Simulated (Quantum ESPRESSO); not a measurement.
# Carriers in BaO2, part 3 of 5

Aim: where do the bands of BaO2 have their extrema, how heavy are electrons and holes, and what Seebeck coefficient follows?

Quantum ESPRESSO 7.5; DFT LDA, scalar-relativistic, plane waves, GBRV ultrasoft pseudopotentials.

So far, gap on the ground-state mesh (eV): step 2 (a first look on a coarse mesh) 2.28; step 3 (relaxation) 1.66. The relaxed cell has a, b, c = 3.909, 6.816, 3.460 Å (conventional setting).

### Step 4. Ground state

The self-consistent density of the unstrained cell, on which its band runs build.

Input file scf.in:

```
 &control
    calculation='scf',
    prefix='x',
    outdir='./tmp',
    pseudo_dir='./pseudo',
    tprnfor=.true.,
    tstress=.true.,
 /
 &system
    ibrav=0,
    nat=3,
    ntyp=2,
    ecutwfc=45.0,
    ecutrho=270.0,
    occupations='fixed',
    nbnd=13,
 /
 &electrons
    conv_thr=1.0d-12,
    mixing_beta=0.7,
    electron_maxstep=100,
 /
ATOMIC_SPECIES
 Ba    137.3270  Ba.upf
 O      15.9990  O.upf
CELL_PARAMETERS angstrom
     1.954274262   -3.408227219    0.000000000
     1.954274262    3.408227219    0.000000000
     0.000000000    0.000000000    3.460118279
ATOMIC_POSITIONS crystal
 Ba     0.000000000   0.000000000   0.000000000
 O      0.391342786   0.608657214   0.500000000
 O      0.608657214   0.391342786   0.500000000
K_POINTS automatic
 8 8 6 0 0 0
```

Launch:

```
$ OMP_NUM_THREADS=1 mpirun -n 4 pw.x -nk 4 -in scf.in > scf.out
```

The log of the run:

```text
[banner, memory and clock lines left out]
Program PWSCF v.7.5

     Message from routine setup:
     using ibrav=0 with symmetry is DISCOURAGED, use correct ibrav instead

     G-vector sticks info

     bravais-lattice index     =            0
     lattice parameter (alat)  =       7.4243  a.u.
     unit-cell volume          =     311.0510 (a.u.)^3
     number of atoms/cell      =            3
     number of atomic types    =            2
     number of electrons       =        22.00
     number of Kohn-Sham states=           13
     kinetic-energy cutoff     =      45.0000  Ry
     charge density cutoff     =     270.0000  Ry
     scf convergence threshold =      1.0E-12
     mixing beta               =       0.7000
     number of iterations used =            8  plain     mixing
     Exchange-correlation= SLA  PZ   NOGX NOGC
                           (   1   1   0   0   0   0   0)

     celldm(1)=   7.424291  celldm(2)=   0.000000  celldm(3)=   0.000000
     celldm(4)=   0.000000  celldm(5)=   0.000000  celldm(6)=   0.000000

     crystal axes: (cart. coord. in units of alat)
               a(1) = (   0.497427  -0.867506   0.000000 )
               a(2) = (   0.497427   0.867506   0.000000 )
               a(3) = (   0.000000   0.000000   0.880714 )

     reciprocal axes: (cart. coord. in units 2 pi/alat)
               b(1) = (  1.005173 -0.576365  0.000000 )
               b(2) = (  1.005173  0.576365 -0.000000 )
               b(3) = ( -0.000000  0.000000  1.135443 )

     PseudoPot. # 1 for Ba read from file:
     ./pseudo/Ba.upf
     Pseudo is Ultrasoft + core correction, Zval = 10.0
     Using radial grid of  907 points,  7 beta functions with:
                l(1) =   0
                l(2) =   0
                l(3) =   1
                l(4) =   1
                l(5) =   2
                l(6) =   2
                l(7) =   3
     Q(r) pseudized with  6 coefficients,  rinner =    1.700   1.700   1.700
                                                       1.700   1.700   1.700
                                                       1.700

     PseudoPot. # 2 for O  read from file:
     ./pseudo/O.upf
     Pseudo is Ultrasoft + core correction, Zval =  6.0
     Using radial grid of  737 points,  5 beta functions with:
                l(1) =   0
                l(2) =   0
                l(3) =   1
                l(4) =   1
                l(5) =   2
     Q(r) pseudized with  8 coefficients,  rinner =    0.900   0.900   0.900
                                                       0.900   0.900

     atomic species   valence    mass     pseudopotential
     Ba               10.00   137.32700     Ba( 1.00)
     O                 6.00    15.99900     O ( 1.00)

      8 Sym. Ops., with inversion, found

   Cartesian axes

     site n.     atom                  positions (alat units)
         1        Ba     tau(   1) = (   0.0000000   0.0000000   0.0000000  )
         2        O      tau(   2) = (   0.4974270   0.1885215   0.4403569  )
         3        O      tau(   3) = (   0.4974270  -0.1885215   0.4403569  )

     number of k points=    84
                       cart. coord. in units 2pi/alat
        k(    1) = (   0.0000000   0.0000000   0.0000000), wk =   0.0052083
        k(    2) = (   0.0000000   0.0000000   0.1892404), wk =   0.0104167
        k(    3) = (   0.0000000   0.0000000   0.3784809), wk =   0.0104167
        k(    4) = (   0.0000000   0.0000000  -0.5677213), wk =   0.0052083
        k(    5) = (   0.1256466   0.0720456   0.0000000), wk =   0.0208333
        k(    6) = (   0.1256466   0.0720456   0.1892404), wk =   0.0416667
        k(    7) = (   0.1256466   0.0720456   0.3784809), wk =   0.0416667
        k(    8) = (   0.1256466   0.0720456  -0.5677213), wk =   0.0208333
        k(    9) = (   0.2512931   0.1440913   0.0000000), wk =   0.0208333
        k(   10) = (   0.2512931   0.1440913   0.1892404), wk =   0.0416667
        k(   11) = (   0.2512931   0.1440913   0.3784809), wk =   0.0416667
        k(   12) = (   0.2512931   0.1440913  -0.5677213), wk =   0.0208333
        k(   13) = (   0.3769397   0.2161369   0.0000000), wk =   0.0208333
        k(   14) = (   0.3769397   0.2161369   0.1892404), wk =   0.0416667
        k(   15) = (   0.3769397   0.2161369   0.3784809), wk =   0.0416667
        k(   16) = (   0.3769397   0.2161369  -0.5677213), wk =   0.0208333
[...]
k(   77) = (   0.0000000  -0.4322738   0.0000000), wk =   0.0104167
        k(   78) = (   0.0000000  -0.4322738   0.1892404), wk =   0.0208333
        k(   79) = (   0.0000000  -0.4322738   0.3784809), wk =   0.0208333
        k(   80) = (   0.0000000  -0.4322738  -0.5677213), wk =   0.0104167
        k(   81) = (  -1.0051726   0.0000000   0.0000000), wk =   0.0052083
        k(   82) = (  -1.0051726   0.0000000   0.1892404), wk =   0.0104167
        k(   83) = (  -1.0051726   0.0000000   0.3784809), wk =   0.0104167
        k(   84) = (  -1.0051726   0.0000000  -0.5677213), wk =   0.0052083

     Dense  grid:    23345 G-vectors     FFT dimensions: (  40,  40,  36)

     Smooth grid:    12655 G-vectors     FFT dimensions: (  32,  32,  27)

     Check: negative core charge=   -0.000002

     Initial potential from superposition of free atoms

     starting charge      21.9873, renormalised to      22.0000

     negative rho (up, down):  9.724E-02 0.000E+00
     Starting wfcs are   21 randomized atomic wfcs

     per-process dynamical memory:    31.0 Mb

     Self-consistent Calculation

     iteration #  1     ecut=    45.00 Ry     beta= 0.70
     Davidson diagonalization with overlap
     ethr =  1.00E-02,  avg # of iterations =  2.0

     negative rho (up, down):  9.221E-02 0.000E+00

     total energy              =    -134.88898153 Ry
     estimated scf accuracy    <       0.35201364 Ry

     iteration #  2     ecut=    45.00 Ry     beta= 0.70
     Davidson diagonalization with overlap
     ethr =  1.60E-03,  avg # of iterations =  4.2

     negative rho (up, down):  8.973E-02 0.000E+00

     total energy              =    -134.93296536 Ry
     estimated scf accuracy    <       0.43606170 Ry

     iteration #  3     ecut=    45.00 Ry     beta= 0.70
     Davidson diagonalization with overlap
     ethr =  1.60E-03,  avg # of iterations =  2.6

     negative rho (up, down):  8.788E-02 0.000E+00

     total energy              =    -135.03021710 Ry
     estimated scf accuracy    <       0.00437465 Ry

     iteration #  4     ecut=    45.00 Ry     beta= 0.70
     Davidson diagonalization with overlap
     ethr =  1.99E-05,  avg # of iterations =  4.9

     negative rho (up, down):  8.779E-02 0.000E+00

[...]
k = 0.3769 0.2161 0.3785 (  1594 PWs)   bands (ev):

   -16.4747 -11.4125  -4.5844  -2.7287  -2.2182  -1.4817   3.8287   5.5207
     6.4048   8.0205   8.6292  13.6258  14.7282

          k = 0.3769 0.2161-0.5677 (  1600 PWs)   bands (ev):

   -16.3956 -11.3806  -4.5890  -3.0050  -2.5488  -1.4077   3.7617   6.1380
     6.2266   7.7520   8.4409  13.8863  14.9300

          k =-0.5026-0.2882 0.0000 (  1584 PWs)   bands (ev):

[...]
k =-0.5026-0.2882 0.1892 (  1588 PWs)   bands (ev):

[...]
k =-0.5026-0.2882 0.3785 (  1586 PWs)   bands (ev):

[...]
k =-0.5026-0.2882-0.5677 (  1592 PWs)   bands (ev):

[...]
k = 0.2513 0.0000 0.0000 (  1578 PWs)   bands (ev):

[...]
k = 0.2513 0.0000 0.1892 (  1579 PWs)   bands (ev):

[...]
k = 0.2513 0.0000 0.3785 (  1586 PWs)   bands (ev):

[...]
k = 0.2513 0.0000-0.5677 (  1582 PWs)   bands (ev):

[...]
k = 0.3769 0.0720 0.0000 (  1572 PWs)   bands (ev):

[...]
k = 0.3769 0.0720-0.5677 (  1584 PWs)   bands (ev):

[...]
k = 0.5026 0.1441-0.5677 (  1598 PWs)   bands (ev):

[...]
k =-0.3769-0.3602 0.0000 (  1577 PWs)   bands (ev):

[...]
k =-0.3769-0.3602 0.1892 (  1584 PWs)   bands (ev):

[...]
k =-0.3769-0.3602 0.3785 (  1591 PWs)   bands (ev):

[...]
k =-0.3769-0.3602-0.5677 (  1602 PWs)   bands (ev):

[...]
k =-0.2513-0.2882 0.0000 (  1579 PWs)   bands (ev):

[...]
k =-0.2513-0.2882 0.1892 (  1579 PWs)   bands (ev):

[...]
k =-0.2513-0.2882 0.3785 (  1590 PWs)   bands (ev):

[...]
k =-0.2513-0.2882-0.5677 (  1588 PWs)   bands (ev):

[...]
k =-0.1256-0.2161 0.0000 (  1579 PWs)   bands (ev):

[...]
k =-0.1256-0.2161 0.1892 (  1583 PWs)   bands (ev):

[...]
k =-0.1256-0.2161 0.3785 (  1589 PWs)   bands (ev):

[...]
k =-0.1256-0.2161-0.5677 (  1574 PWs)   bands (ev):

[...]
k = 0.0000-0.1441 0.0000 (  1578 PWs)   bands (ev):

[...]
k = 0.0000-0.1441 0.1892 (  1579 PWs)   bands (ev):

[...]
k = 0.0000-0.1441 0.3785 (  1575 PWs)   bands (ev):

[...]
k = 0.0000-0.1441-0.5677 (  1560 PWs)   bands (ev):

[...]
k = 0.5026 0.0000 0.1892 (  1583 PWs)   bands (ev):

[...]
k = 0.5026 0.0000 0.3785 (  1587 PWs)   bands (ev):

[...]
k = 0.5026 0.0000-0.5677 (  1608 PWs)   bands (ev):

[...]
k = 0.6282 0.0720 0.0000 (  1588 PWs)   bands (ev):

[...]
k = 0.6282 0.0720 0.1892 (  1588 PWs)   bands (ev):

[...]
k = 0.6282 0.0720 0.3785 (  1585 PWs)   bands (ev):

[...]
k = 0.6282 0.0720-0.5677 (  1604 PWs)   bands (ev):

[...]
k =-0.2513-0.4323 0.0000 (  1579 PWs)   bands (ev):

[...]
k =-0.2513-0.4323 0.1892 (  1585 PWs)   bands (ev):

[...]
k =-0.2513-0.4323 0.3785 (  1588 PWs)   bands (ev):

[...]
k =-0.2513-0.4323-0.5677 (  1602 PWs)   bands (ev):

[...]
k =-0.1256-0.3602 0.0000 (  1577 PWs)   bands (ev):

[...]
k =-0.1256-0.3602 0.1892 (  1582 PWs)   bands (ev):

[...]
k =-0.1256-0.3602 0.3785 (  1587 PWs)   bands (ev):

[...]
k =-0.1256-0.3602-0.5677 (  1588 PWs)   bands (ev):

[...]
k = 0.0000-0.2882 0.0000 (  1580 PWs)   bands (ev):

[...]
k = 0.0000-0.2882 0.1892 (  1587 PWs)   bands (ev):

[...]
k = 0.0000-0.2882 0.3785 (  1588 PWs)   bands (ev):

[...]
k = 0.0000-0.2882-0.5677 (  1584 PWs)   bands (ev):

[...]
k = 0.7539 0.0000 0.0000 (  1590 PWs)   bands (ev):

[...]
k = 0.7539 0.0000 0.1892 (  1594 PWs)   bands (ev):

[...]
k = 0.7539 0.0000 0.3785 (  1592 PWs)   bands (ev):

[...]
k = 0.7539 0.0000-0.5677 (  1602 PWs)   bands (ev):

[...]
k =-0.1256-0.5043 0.0000 (  1575 PWs)   bands (ev):

[...]
k =-0.1256-0.5043 0.1892 (  1587 PWs)   bands (ev):

[...]
k =-0.1256-0.5043 0.3785 (  1591 PWs)   bands (ev):

[...]
k =-0.1256-0.5043-0.5677 (  1594 PWs)   bands (ev):

[...]
k = 0.0000-0.4323 0.0000 (  1576 PWs)   bands (ev):

   -16.7961 -11.0229  -5.5528  -2.0626  -1.4043  -1.1370   4.6121   5.9669
     5.9823   8.6928   9.2648  11.7039  13.4391

          k = 0.0000-0.4323 0.1892 (  1584 PWs)   bands (ev):

   -16.7069 -11.1054  -5.4265  -1.9107  -1.6542  -1.3801   4.6067   5.4984
     5.5264   8.6788   9.3193  12.5325  13.5696

          k = 0.0000-0.4323 0.3785 (  1591 PWs)   bands (ev):

   -16.5156 -11.2922  -5.1354  -2.1101  -1.8516  -1.5632   4.5861   4.5944
     4.7584   8.7160   9.4366  12.9023  15.0451

          k = 0.0000-0.4323-0.5677 (  1604 PWs)   bands (ev):

   -16.4123 -11.3978  -4.9620  -2.2271  -2.1879  -1.3589   4.1266   4.4187
     4.5927   8.7672   9.4988  12.7368  15.5928

          k =-1.0052 0.0000 0.0000 (  1582 PWs)   bands (ev):

   -16.7668 -11.0046  -5.7683  -2.1093  -1.3648  -1.1005   4.7446   5.9103
     5.9958   8.5262   9.5022  11.9486  13.2572

          k =-1.0052 0.0000 0.1892 (  1588 PWs)   bands (ev):

   -16.6795 -11.0811  -5.6273  -1.9553  -1.5771  -1.4473   4.7910   5.4314
     5.5258   8.5716   9.5481  12.9340  13.0595

          k =-1.0052 0.0000 0.3785 (  1590 PWs)   bands (ev):

   -16.4926 -11.2545  -5.2926  -2.0559  -2.0258  -1.6020   4.5021   4.7206
     4.8777   8.7418   9.6425  12.5132  15.0134

          k =-1.0052 0.0000-0.5677 (  1588 PWs)   bands (ev):

   -16.3920 -11.3528  -5.0836  -2.3377  -2.2704  -1.3935   4.0344   4.3850
     4.8968   8.8800   9.6911  12.1590  16.1137

     highest occupied, lowest unoccupied level (ev):     9.6911   11.3466

!    total energy              =    -135.03137125 Ry
     estimated scf accuracy    <          3.0E-15 Ry

     The total energy is the sum of the following terms:
     one-electron contribution =     -19.33225437 Ry
     hartree contribution      =      23.81137719 Ry
     xc contribution           =     -42.17245476 Ry
     ewald contribution        =     -97.33803931 Ry

     convergence has been achieved in  14 iterations

     negative rho (up, down):  8.786E-02 0.000E+00

     Forces acting on atoms (cartesian axes, Ry/au):

     atom    1 type  1   force =     0.00000000    0.00000000    0.00000000
     atom    2 type  2   force =    -0.00000000    0.00029752    0.00000000
     atom    3 type  2   force =     0.00000000   -0.00029752    0.00000000

     Total force =     0.000421     Total SCF correction =     0.000000

     Computing stress (Cartesian axis) and pressure

     negative rho (up, down):  8.786E-02 0.000E+00
          total   stress  (Ry/bohr**3)                   (kbar)     P=        0.58
   0.00000429   0.00000000   0.00000000            0.63        0.00        0.00
   0.00000000   0.00000248   0.00000000            0.00        0.37        0.00
   0.00000000   0.00000000   0.00000513            0.00        0.00        0.75

     XML data file, charge density, pseudopotentials, collected wavefunctions
```

Wall time 11 s (4 MPI ranks of Arm Neoverse V1, shared host); peak memory 0.09 GiB; 44 s of CPU time.

At this level the gap is 1.66 eV on the k-mesh of the self-consistent run, which can miss the band edges.

(Part 3 of 5 ends here.)

[Launcher and loader lines and one remark on files are left out of these logs.]

[Logs are printed without paths, hosts, clocks, repeated set-up lines and the standing remarks that a program may print on its own settings, such as how far it seeks lower states.]

[Hosts, paths, dates, database ids (printed as entryN), source tags and the programs' standing remarks are cut or masked in the printed files.]
